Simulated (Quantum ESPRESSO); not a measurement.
# Bands by layer and vacuum level of the (100) face of rock-salt MgO (16-atom slab), part 6 of 6

Aim: the bands that angle-resolved photoemission would see on the (100) face of rock-salt MgO (16-atom slab), and the vacuum level.

Quantum ESPRESSO 7.5; DFT, PBEsol, plane waves, ultrasoft GBRV pseudopotentials, scalar-relativistic.

So far: The structure; Relaxation; Self-consistent run; Planar potential and vacuum level; Projected DOS and spectra; Bands by layer.

## 6. Bands by layer (continued)

Peaks of A(k,E) at the labelled points: for each region the eleven nearest the zero at most, each over 6 % of that point's highest, and the highest may be left out; weight and spread sum the levels within three half widths or 0.3 eV, so near peaks share levels. Peaks of the spectral function, the first 40 of 125 rows:

```
point  weight on  E (eV)  A (1/eV)  weight near the peak  rms spread of levels (eV)
(½,0)      total   -4.02     7.977                     4                      0.104
(½,0)      total   -3.82     8.304                     4                      0.104
(½,0)      total   -3.48     7.584                     2                          0
(½,0)      total   -3.04     7.287                     2                          0
(½,0)      total   -2.54     7.418                     2                          0
(½,0)      total   -2.08     8.277                     2                          0
(½,0)      total    -1.7     17.29                    10                      0.128
(½,0)      total   -1.44      16.3                    10                      0.128
(½,0)      total   -0.56     6.739                     2                          0
(½,0)        top   -3.82     2.054                 0.738                      0.092
(½,0)        top   -3.48     2.308                 0.636                          0
(½,0)        top   -3.04     1.839                 0.502                          0
(½,0)        top   -2.54     1.745                  0.46                          0
(½,0)        top   -2.08     2.522                 0.652                          0
(½,0)        top    -1.7     4.416                  2.06                      0.114
(½,0)        top   -0.56      3.21                 0.986                          0
(½,0)     middle   -4.02     4.438                 1.743                      0.093
(½,0)     middle   -3.48     2.635                  0.69                          0
(½,0)     middle   -3.04     2.759                 0.765                          0
(½,0)     middle   -2.54      2.43                 0.641                          0
(½,0)     middle   -2.08     2.804                 0.652                          0
(½,0)     middle   -1.72     6.098                 4.345                      0.134
(½,0)     middle   -1.44     8.575                 4.345                      0.134
    Γ      total   -3.74     3.818                     2                      0.136
    Γ      total   -3.28     3.588                     1                          0
    Γ      total   -2.66     3.548                     1                          0
    Γ      total   -1.98     3.795                     1                          0
    Γ      total   -1.28      13.5                     7                      0.134
    Γ      total   -0.98      10.2                     7                      0.197
    Γ      total   -0.72     12.28                     7                      0.203
    Γ      total   -0.44     10.22                     8                      0.218
    Γ      total    -0.2     14.31                     9                      0.163
    Γ      total   -0.04     14.71                     7                      0.094
    Γ      total    3.78     6.153                     2                      0.022
    Γ        top      -4      0.45                 0.352                      0.122
    Γ        top   -3.74     0.917                 0.352                      0.122
    Γ        top   -3.28     1.046                 0.299                          0
    Γ        top   -2.66      0.93                 0.263                          0
    Γ        top   -1.98     0.977                 0.262                          0
    Γ        top    -1.2     2.894                 1.641                      0.136
```

States with weight above 0.08 nearest the zero at (½,0) of the zone, within the window kept, -4.5 to 6.8 eV (levels that the program groups as degenerate share a row):

```
E (eV)  weight, total  weight, top  weight, middle
 -3.48           2.00         0.64            0.69
 -3.03           2.00         0.50            0.77
 -2.54           2.00         0.46            0.64
 -2.08           2.00         0.65            0.65
 -1.74           2.00         0.36            1.07
 -1.70           2.00         0.71            0.34
 -1.60           2.00         0.48            0.56
 -1.44           2.00         0.32            1.02
 -1.43           2.00         0.20            1.35
 -0.56           2.00         0.99            0.01
```

States with weight above 0.08 nearest the zero at Γ of the zone, within the window kept, -4.5 to 6.8 eV (levels that the program groups as degenerate share a row):

```
E (eV)  weight, total  weight, top  weight, middle
 -1.31           3.00         0.52            1.57
 -1.18           2.00         0.51            0.52
 -0.98           2.00         0.61            0.73
 -0.72           2.00         0.48            0.80
 -0.71           1.00         0.35            0.17
 -0.45           2.00         0.37            0.73
 -0.21           2.00         0.52            0.86
 -0.21           1.00         0.17            0.53
 -0.06           2.00         0.84            0.18
  0.00           2.00         0.50            0.73
```

States with weight above 0.08 nearest the zero at (0,½) of the zone, within the window kept, -4.5 to 6.8 eV (levels that the program groups as degenerate share a row):

```
E (eV)  weight, total  weight, top  weight, middle
 -3.84           2.00         0.60            0.76
 -3.45           2.00         0.62            0.50
 -1.77           2.00         0.31            1.06
 -1.31           2.00         0.57            0.58
 -0.89           2.00         0.47            0.87
 -0.69           2.00         0.99            0.00
 -0.65           2.00         0.00            2.00
 -0.64           2.00         0.01            0.92
 -0.60           2.00         0.70            0.42
 -0.25           2.00         1.00            0.00
```

States with weight above 0.08 nearest the zero at (½,½) of the zone, within the window kept, -4.5 to 6.8 eV (levels that the program groups as degenerate share a row):

```
E (eV)  weight, total  weight, top  weight, middle
 -3.84           2.00         0.60            0.76
 -3.45           2.00         0.62            0.50
 -1.77           2.00         0.31            1.06
 -1.31           2.00         0.57            0.58
 -0.89           2.00         0.47            0.87
 -0.69           2.00         0.99            0.00
 -0.65           2.00         0.00            2.00
 -0.64           2.00         0.01            0.92
 -0.60           2.00         0.70            0.42
 -0.25           2.00         1.00            0.00
```

## 7. Outcome

```yaml
ionisation_potential: 5.28 eV
electron_affinity_kohn_sham: 1.53 eV
states_held_at_the_top: -0.25 eV at (0,½) (50 % on each face); -0.56 eV at (½,0) (49 % on each face); -0.69 eV at (0,½) (50 % on each face)
```

The valence top of the (100) face of rock-salt MgO (16-atom slab) lies 5.28 eV below the vacuum and the lowest empty level 1.53 eV. The gap on the path is direct at Γ. 3 levels of weight over 0.3 between −3.0 and 3.0 eV at the labelled points keep to the outer layers (over 36 % in the top region, under 6 % in the middle), as surface states do (in so thin a slab a quantum-well level with a node in the middle can look the same); of these the nearest to the zero is at -0.25 eV ((0,½)). At 21.2 eV the valence spectrum has its highest listed peaks within 10.8 eV at 0.5 eV (O 2p), 0.9 eV (O 2p), 2.5 eV (O 2p) and 3.7 eV (O 2p). At 1486.7 eV the valence spectrum has its highest listed peaks within 13 eV at 0.5 eV (O 2p), 0.9 eV (O 2p), 2.5 eV (O 2p), 3.3 eV (O 2p) and 3.6 eV (O 2p), and the deeper O 2s line at 15.7 eV is higher still. The shell named is the one with most of the intensity, cross sections included, not always the one with most states there. In the main run, from 1486.7 eV towards hard X-rays the O 2s share grows by 10 points, as its cross section falls more slowly with photon energy than those of the shells it gains on. The affinity uses the Kohn–Sham gap, which is too small, so the true affinity is lower and the true ionisation potential usually higher.

Wall times in the study that this comes from, which may hold more runs than are used here (PBEsol, MgO, 16 atoms, cutoff 544.2 eV), on shared hosts:

| program | run | k-mesh | hardware | wall time |
| --- | --- | --- | --- | --- |
| Quantum ESPRESSO's pw.x | relaxation of atoms | 10×10×1 | 4 MPI ranks of Arm Neoverse V1 | 12 min |
| Quantum ESPRESSO's pw.x | SCF | 12×12×1 | 4 MPI ranks of Arm Neoverse V1 | 5.8 min |
| Quantum ESPRESSO's pp.x and average.x | post-processing | 12×12×1 | 1 thread of Arm Neoverse V1 | 2.2 s |
| Quantum ESPRESSO's projwfc.x | projections | 12×12×1 | 4 MPI ranks of Arm Neoverse V1 | 3 s |
| Quantum ESPRESSO's pw.x | bands at fixed density | – | 4 MPI ranks of Arm Neoverse V1 | 1.7 min |

Each time is that of one step. Some steps read the files of earlier runs, which need not all be listed here.

[Logs are printed without paths, hosts, clocks, repeated set-up lines and the standing remarks that a program may print on its own settings, such as how far it seeks lower states.]

[Hosts, paths, dates, database ids (printed as entryN), source tags and the programs' standing remarks are cut or masked in the printed files.]

[Maps of the electrostatic potential energy from the unnamed code leave out the sawtooth potential of an applied field or a dipole correction, so their vacuum need not be flat; work functions include it.]
